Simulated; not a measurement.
Records of electronic-structure calculations.

```cif
data_cebrh3
_symmetry_space_group_name_H-M 'Pm-3m'
_symmetry_Int_Tables_number 221
_cell_length_a 4.2315
_cell_length_b 4.2315
_cell_length_c 4.2315
_cell_angle_alpha 90.000
_cell_angle_beta 90.000
_cell_angle_gamma 90.000
_cell_volume 75.77
loop_
_atom_site_label
_atom_site_type_symbol
_atom_site_symmetry_multiplicity
_atom_site_Wyckoff_symbol
_atom_site_fract_x
_atom_site_fract_y
_atom_site_fract_z
_atom_site_occupancy
Ce1 Ce 1 a 0.00000 0.00000 0.00000 1
B1 B 1 b 0.50000 0.50000 0.50000 1
Rh1 Rh 3 c 0.00000 0.50000 0.50000 1
_calc_subject 'CeBRh3 (Pm-3m): phonon-mediated transition temperature'
_calc_method 'DFT PBEsol, scalar-relativistic, plane waves, PAW, the trivalent lanthanide norm-conserving with 4f in the core; PAW set nc+soft_1'
_calc_program 'unnamed code'
_calc_settings_of_one_run 'cutoff 653.073 eV, 6×6×6 k-mesh, Methfessel-Paxton occupations, smearing width 0.2 eV, 12×12×12 scattering mesh, 2×2×2 q-mesh, PAW set nc+soft 1'
_calc_cost '5 runs, 10 min in all on 8 threads of Arm Neoverse V1, shared host (the runs of this entry)'
_calc_notes 'The files freeze the 4f shell of Ce into the core, so its moment is left out. The program’s warnings: mixed PAW set. The resistivity is not converged: the component that moves most changes by 18 % between the two finest meshes at 300 K. By the run’s own test λ is not converged in the fine mesh: it moves by 20 % between the two finest. The run’s transport test calls it not converged in the mesh; ρ(300 K) moves by 18 % in the component that moves most. These meshes are coarse. μ* is a typed number, phonons are harmonic, and spin fluctuations are left out; at μ* = 0.13 McMillan’s formula turns 1 % in λ into about 24 % in Tc.'
_calc_meshes 'q 2×2×2, k 6×6×6, scattering 12×12×12'
_calc_coupling_constant_lambda '0.259'
_calc_log_mean_phonon_energy_omega_log '15.5 meV'
_calc_allen_dynes_tc_at_mu_star_0p1 '0.0155 K'
```

[Logs are printed without paths, hosts, clocks, repeated set-up lines and the standing remarks that a program may print on its own settings, such as how far it seeks lower states.]

[Hosts, paths, dates, database ids (printed as entryN), source tags and the programs' standing remarks are cut or masked in the printed files.]
